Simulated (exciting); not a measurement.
# Core excitons at the Ag L₃ edge of AgBr

Aim: the Ag L₃ absorption edge of AgBr with the electron–hole interaction treated explicitly, and what each term of the kernel does.

Main program and level: exciting sodium; X-ray absorption, core-level Bethe-Salpeter equation, exchange and statically screened direct term, Tamm-Dancoff, all-electron LAPW+lo PBE.

The database entry behind the starting cell differs from later determinations by our own check (about 0.6 % short of the room-temperature cell), so it need not match the best structure at ambient conditions.

## (1) The structure

It takes space group Fm-3m (No. 225, cubic). Conventional cell: a = 5.740 Å, b = 5.740 Å, c = 5.740 Å, α = 90.00°, β = 90.00°, γ = 90.00°. Nearest to Ag lie 6 Br at 2.87 Å. Nearest to Br lie 6 Ag at 2.87 Å. Farther neighbours and most contacts between anions are not listed.

As a file:

```cif
data_structure
_symmetry_space_group_name_H-M 'Fm-3m'
_symmetry_Int_Tables_number 225
_cell_length_a 5.7403
_cell_length_b 5.7403
_cell_length_c 5.7403
_cell_angle_alpha 90.000
_cell_angle_beta 90.000
_cell_angle_gamma 90.000
_cell_volume 189.15
loop_
_atom_site_label
_atom_site_type_symbol
_atom_site_symmetry_multiplicity
_atom_site_Wyckoff_symbol
_atom_site_fract_x
_atom_site_fract_y
_atom_site_fract_z
_atom_site_occupancy
Ag1 Ag 4 a 0.00000 0.00000 0.00000 1
Br1 Br 4 b 0.50000 0.00000 0.00000 1
```

Differences between curves are given as r.m.s. difference over r.m.s. height.

## (2) The self-consistent potential

The species files are the program's own, with muffin-tin radii set in the input.

Input file input.xml:

```
<input>
  <title>AgBr</title>
  <structure speciespath="." autormt="false" epslat="1.0e-5">
    <crystal>
      <basevect>0.0000000000 5.4237974356 5.4237974356</basevect>
      <basevect>5.4237974356 0.0000000000 5.4237974356</basevect>
      <basevect>5.4237974356 5.4237974356 0.0000000000</basevect>
    </crystal>
    <species speciesfile="Ag.xml" rmt="2.300">
      <atom coord="0.0000000000 0.0000000000 0.0000000000"/>
    </species>
    <species speciesfile="Br.xml" rmt="2.300">
      <atom coord="0.5000000000 0.5000000000 0.5000000000"/>
    </species>
  </structure>
  <groundstate do="fromscratch" xctype="GGA_PBE" ngridk="4 4 4" rgkmax="7" gmaxvr="14" nempty="8" swidth="0.001" maxscl="100" epsengy="1e-5"/>
</input>
```

The run is started by

```sh
$ OMP_NUM_THREADS=1 mpirun -n 2 exciting
```

Numbers of over 12 decimals in the logs are rounded to 6 here.

The program printed:

```text
EXCITING SODIUM started
********************************************************************************
* Ground-state run starting from atomic densities                              *
********************************************************************************
+ Starting initialization                                                      +
[... lattice and species ...]
 Spin treatment                             :    spin-unpolarised
 Number of Bravais lattice symmetries       :      48
[...]
+ Self-consistent loop stopped                                                 +
 STATE.OUT is written
********************************************************************************
* Groundstate module stopped                                                   *
********************************************************************************
 Total time spent (seconds)                 :        19.66
- CAUTION! Warnings have been written in file WARNING.OUT !                    -
| EXCITING SODIUM stopped                                                      =
[key lines of the parts left out:]
Total energy                               :     -7923.96952716
Fermi energy                               :         0.14175167
```

The job ended after 21 s (2 MPI ranks of Arm Neoverse V1, shared host).

The warnings file holds hints only, no warning.

The mesh shows a gap of 0.61 eV. Core levels (Dirac, from the valence top):

```
atom  level  energy (eV)
  Ag  2s1/2      -3721.8
  Ag  2p1/2      -3458.3
  Ag  2p3/2      -3282.9
  Ag  3s1/2       -678.5
  Ag  3p1/2       -573.6
  Ag  3p3/2       -542.7
  Ag  3d3/2       -357.2
  Ag  3d5/2       -350.9
```

## (3) A richer basis for the empty states

Each species file gets more local orbitals, built from u and its energy derivative at 0.15 Ha and u at 0.9 Ha.

input.xml is that of step 2.

Input file SPECIES.xml, added lines:

```
<lo l="L">  <!-- L = 0, 1, 2 -->
  <wf matchingOrder="0" trialEnergy="0.1500" searchE="false"/>
  <wf matchingOrder="1" trialEnergy="0.1500" searchE="false"/>
  <wf matchingOrder="0" trialEnergy="0.9000" searchE="false"/>
</lo>
```

The run is started by

```sh
$ OMP_NUM_THREADS=1 mpirun -n 2 exciting
```

The program printed:

```text
EXCITING SODIUM started
********************************************************************************
* Ground-state run starting from atomic densities                              *
********************************************************************************
+ Starting initialization                                                      +
[... lattice and species ...]
 Spin treatment                             :    spin-unpolarised
 Number of Bravais lattice symmetries       :      48
[...]
+ Self-consistent loop stopped                                                 +
 STATE.OUT is written
********************************************************************************
* Groundstate module stopped                                                   *
********************************************************************************
 Total time spent (seconds)                 :        18.09
- CAUTION! Warnings have been written in file WARNING.OUT !                    -
| EXCITING SODIUM stopped                                                      =
[key lines of the parts left out:]
Total energy                               :     -7923.96985397
Fermi energy                               :         0.14216720
```

Elapsed: 20 s, on 2 MPI ranks.

Against the first ground state the total energy moves by -4 meV an atom and the gap by -0.01 eV.

## (4) Screening, kernels and BSE for Ag atom 1

The absorber has 6 Br at 2.87 Å (octahedral, site symmetry m-3m).

input.xml, as its differences from that of step 3:

```diff
@@ -15,3 +15,19 @@
   </structure>
-  <groundstate do="fromscratch" xctype="GGA_PBE" ngridk="4 4 4" rgkmax="7" gmaxvr="14" nempty="8" swidth="0.001" maxscl="100" epsengy="1e-5"/>
+  <groundstate do="skip" xctype="GGA_PBE" ngridk="4 4 4" rgkmax="7" gmaxvr="14" nempty="8" swidth="0.001" maxscl="100" epsengy="1e-5"/>
+  <xs xstype="BSE" ngridk="4 4 4" ngridq="4 4 4" vkloff="0.097 0.273 0.493" rgkmax="7" nempty="23" gqmax="3" lmaxapwwf="5" lmaxemat="3" broad="0.04410" tevout="true">
+    <energywindow intv="120.226 121.843" points="439"/>
+    <screening screentype="full" nempty="41"/>
+    <BSE xas="true" xasspecies="1" xasatom="1" xasedge="L3" bsetype="singlet" nstlxas="1 19"/>
+    <qpointset>
+      <qpoint>0 0 0</qpoint>
+    </qpointset>
+    <plan>
+      <doonly task="xsgeneigvec"/>
+      <doonly task="writepmatxs"/>
+      <doonly task="scrgeneigvec"/>
+      <doonly task="scrwritepmat"/>
+      <doonly task="screen"/>
+      <doonly task="scrcoulint"/>
+    </plan>
+  </xs>
 </input>
```

Input file input.xml for the exchange start (cutoff and plan only):

```
  gqmax="2"
  <plan>
    <doonly task="exccoulint"/>
  </plan>
```

Input file input.xml for the last start (plan only):

```
  <plan>
    <doonly task="bse"/>
  </plan>
```

The run is started by

```sh
$ OMP_NUM_THREADS=1 mpirun -n 2 exciting
$ OMP_NUM_THREADS=1 mpirun -n 2 exciting
$ OMP_NUM_THREADS=2 exciting
```

The program printed:

```text
| EXCITING SODIUM started for task xsgeneigvec ( 301)                          =
One-shot GS runs for BSE calculations
One-shot GS runs for k+qmt/2 grids
Info(xsgeneigvec): Generating eigenvectors for Q-point      1
Info(xsgeneigvec): Generation of eigenvectors finished
| EXCITING SODIUM started for task writepmatxs ( 320)                          =
Info(writepmatxs): Momentum matrix elements finished
| EXCITING SODIUM started for task scrgeneigvec ( 401)                         =
One-shot GS runs for BSE calculations
One-shot GS runs for k+qmt/2 grids
[...]
Info(setup_bse_block): Setting up RR part of hamiltonian
Info(setup_bse_block): Singlet spin state
Info(bse): Diagonalizing RR Hamiltonian (TDA)
Info(bse): Invoking Lapack routine ZHEEVR
      4864 eigen solutions found in the interval:
         i1=       1 i2=    4864
Info(bse): Writing excition energies and oscillator strengths to text file.
Info(makespectrum_dist): Making spectrum using formula for coupling with time reversed AR basis.
Info(makespectrum_dist): Using formalism for vanishing momentum transfer.
Info(writederived): Writing quantities derived from the macroscopic dielectric function.
Info(bselauncher): Spectrum finished for iqmt=  1
Info(bselauncher): All done for BSE type singlet
```

Run time: 15 min. Hardware: 2 MPI ranks.

Wall time by task: xsgeneigvec 6.7 s, writepmatxs 11 s, scrgeneigvec 3 s, scrwritepmat 2.3 s, screen 85 s, scrcoulint 4.2 min, exccoulint 7.7 min, bse 98 s.

The Ag L₃ spectrum of Ag atom 1 (energy from the Kohn–Sham onset, core level to the lowest empty state found on the meshes used, 3283.53 eV; the ground-state mesh sets it, and the shifted mesh has its lowest transition 0.71 eV above it; Im ε scaled to the maximum of the singlet run; cut below the end of the band set):

```
E (eV)  Im ε
  -6.5  0.03
  -6.0  0.03
  -5.5  0.03
  -5.0  0.04
  -4.5  0.04
  -4.0  0.04
  -3.5  0.05
  -3.0  0.05
  -2.5  0.06
  -2.0  0.07
  -1.5  0.09
  -1.0  0.11
  -0.5  0.14
   0.0  0.18
   0.5  0.22
   1.0  0.25
   1.5  0.29
   2.0  0.32
   2.5  0.36
   3.0  0.38
   3.5  0.40
   4.0  0.45
   4.5  0.55
   5.0  0.69
   5.5  0.83
   6.0  0.89
   6.5  0.84
   7.0  0.74
   7.5  0.66
   8.0  0.64
   8.5  0.65
   9.0  0.70
   9.5  0.75
  10.0  0.80
  10.5  0.84
  11.0  0.86
  11.5  0.87
  12.0  0.89
  12.5  0.92
  13.0  0.95
  13.5  0.99
  14.0  1.00
  14.5  0.98
  15.0  0.96
  15.5  0.93
  16.0  0.90
  16.5  0.88
  17.0  0.87
  17.5  0.88
  18.0  0.85
  18.5  0.81
  19.0  0.78
  19.5  0.76
  20.0  0.75
  20.5  0.73
  21.0  0.72
  21.5  0.72
  22.0  0.73
```

Maxima (height): 6.0 eV (0.89) and 14.0 eV (1.00).

The Hamiltonian has 4864 rows. The lowest groups of eigenvalues and the brightest ones, on the scale above (the program counts from the shifted mesh's onset, 0.71 eV higher). Core spinors bring spin-forbidden partners, so dark means forbidden by spin or by symmetry, and the shifted mesh splits states that symmetry would keep together:

```
energy (eV)  states within 10 meV  relative strength
      0.241                     4               0.23
      0.630                     4               0.44
      0.909                     4              0.022
      0.974                     8              0.018
      1.222                     4               0.16
      1.383                     4              0.018
      5.579                     8               0.34
      5.795                     4               0.65
      5.858                     4               1.00
      5.877                     4               0.56
      5.902                     4               0.55
     13.611                     4               0.41
```

## (5) Independent particles

input.xml, as its differences from that of step 4:

```diff
@@ -19,3 +19,3 @@
     <screening screentype="full" nempty="41"/>
-    <BSE xas="true" xasspecies="1" xasatom="1" xasedge="L3" bsetype="singlet" nstlxas="1 19"/>
+    <BSE xas="true" xasspecies="1" xasatom="1" xasedge="L3" bsetype="IP" nstlxas="1 19"/>
     <qpointset>
@@ -24,8 +24,3 @@
     <plan>
-      <doonly task="xsgeneigvec"/>
-      <doonly task="writepmatxs"/>
-      <doonly task="scrgeneigvec"/>
-      <doonly task="scrwritepmat"/>
-      <doonly task="screen"/>
-      <doonly task="scrcoulint"/>
+      <doonly task="bse"/>
     </plan>
```

The run is started by

```sh
$ OMP_NUM_THREADS=2 exciting
```

The program printed:

```text
| EXCITING SODIUM started for task bse ( 445)                                  =
Info(bselauncher): Init time:    1.028058
Info(bselauncher): Setting up and diagonalizing BSE Hamiltonian.
Info(bselauncher): Using momentum transfer vectors from list :   1 to  1
Info(bselauncher): Distributing qmt-points over   1 processes.
Info(bselauncher): BSE type: IP
Info(bselauncher): Momentum transfer list index: iqmt=  1
Info(bselauncher): Momentum transfer: vqmtl=   0.000   0.000   0.000
Info(bse): Inspecting occupations...
Info(setranges_modxs): Number of non-reduced k-points:       64
[...]
highest unoccupied state:  37
  Opening gap with a scissor of:      0.000/H      0.000/eV
Info(select_transitions): Number of participating transitions:    4864
Info(bse): Selecting transitions...
Info(bse):bsegap (eV):  3284.237194
Info(bse): IP requested, nothing much to do
Info(bse): Writing excition energies and oscillator strengths to text file.
Info(makespectrum_dist): Making spectrum using formula for coupling with time reversed AR basis.
Info(makespectrum_dist): Using formalism for vanishing momentum transfer.
Info(writederived): Writing quantities derived from the macroscopic dielectric function.
Info(bselauncher): Spectrum finished for iqmt=  1
Info(bselauncher): All done for BSE type IP
```

Elapsed: 3 s, on 2 threads.

Maxima (height): 7.0 eV (0.65), 16.2 eV (0.93) and 18.3 eV (0.96). The spectrum differs from the singlet run by 22 % r.m.s. The highest maximum lies at 18.3 eV (0.96), against 14.0 eV (1.00).

## (6) Exchange alone

input.xml, as its differences from that of step 5:

```diff
@@ -19,3 +19,3 @@
     <screening screentype="full" nempty="41"/>
-    <BSE xas="true" xasspecies="1" xasatom="1" xasedge="L3" bsetype="IP" nstlxas="1 19"/>
+    <BSE xas="true" xasspecies="1" xasatom="1" xasedge="L3" bsetype="RPA" nstlxas="1 19"/>
     <qpointset>
```

The run is started by

```sh
$ OMP_NUM_THREADS=2 exciting
```

The program printed:

```text
| EXCITING SODIUM started for task bse ( 445)                                  =
Info(bselauncher): Init time:    1.018625
Info(bselauncher): Setting up and diagonalizing BSE Hamiltonian.
Info(bselauncher): Using momentum transfer vectors from list :   1 to  1
Info(bselauncher): Distributing qmt-points over   1 processes.
Info(bselauncher): BSE type: RPA
Info(bselauncher): Momentum transfer list index: iqmt=  1
Info(bselauncher): Momentum transfer: vqmtl=   0.000   0.000   0.000
Info(bse): Inspecting occupations...
Info(setranges_modxs): Number of non-reduced k-points:       64
[...]
Info(setup_bse_block): Setting up RR part of hamiltonian
Info(setup_bse_block): Using RPA approximation
Info(bse): Diagonalizing RR Hamiltonian (TDA)
Info(bse): Invoking Lapack routine ZHEEVR
      4864 eigen solutions found in the interval:
         i1=       1 i2=    4864
Info(bse): Writing excition energies and oscillator strengths to text file.
Info(makespectrum_dist): Making spectrum using formula for coupling with time reversed AR basis.
Info(makespectrum_dist): Using formalism for vanishing momentum transfer.
Info(writederived): Writing quantities derived from the macroscopic dielectric function.
Info(bselauncher): Spectrum finished for iqmt=  1
Info(bselauncher): All done for BSE type RPA
```

It took 98 s on 2 threads.

Maxima (height): 7.0 eV (0.65), 16.2 eV (0.93) and 18.3 eV (0.96). The spectrum is that of the independent-particle run within 1 %.

## (7) Direct term alone

input.xml, as its differences from that of step 6:

```diff
@@ -19,3 +19,3 @@
     <screening screentype="full" nempty="41"/>
-    <BSE xas="true" xasspecies="1" xasatom="1" xasedge="L3" bsetype="RPA" nstlxas="1 19"/>
+    <BSE xas="true" xasspecies="1" xasatom="1" xasedge="L3" bsetype="triplet" nstlxas="1 19"/>
     <qpointset>
```

The run is started by

```sh
$ OMP_NUM_THREADS=2 exciting
```

The program printed:

```text
| EXCITING SODIUM started for task bse ( 445)                                  =
Info(bselauncher): Init time:    1.018403
Info(bselauncher): Setting up and diagonalizing BSE Hamiltonian.
Info(bselauncher): Using momentum transfer vectors from list :   1 to  1
Info(bselauncher): Distributing qmt-points over   1 processes.
Info(bselauncher): BSE type: triplet
Info(bselauncher): Momentum transfer list index: iqmt=  1
Info(bselauncher): Momentum transfer: vqmtl=   0.000   0.000   0.000
Info(bse): Inspecting occupations...
[...]
Info(setup_bse_block): Setting up RR part of hamiltonian
Info(setup_bse_block): Triplet spin state
Info(bse): Diagonalizing RR Hamiltonian (TDA)
Info(bse): Invoking Lapack routine ZHEEVR
      4864 eigen solutions found in the interval:
         i1=       1 i2=    4864
Info(bse): Writing excition energies and oscillator strengths to text file.
Info(makespectrum_dist): Making spectrum using formula for coupling with time reversed AR basis.
Info(makespectrum_dist): Using formalism for vanishing momentum transfer.
Info(writederived): Writing quantities derived from the macroscopic dielectric function.
Info(bselauncher): Spectrum finished for iqmt=  1
Info(bselauncher): All done for BSE type triplet
```

The job ended after 1.7 min (2 threads).

Maxima (height): 6.0 eV (0.89) and 14.0 eV (1.00). The spectrum is that of the singlet run within 1 %.

(Part 1 of 2 ends here.)

[Banner, clock and machine lines of the logs are left out without a mark of their own.]

[Logs are printed without paths, hosts, clocks, repeated set-up lines and the standing remarks that a program may print on its own settings, such as how far it seeks lower states.]

[Hosts, paths, dates, database ids (printed as entryN), source tags and the programs' standing remarks are cut or masked in the printed files.]
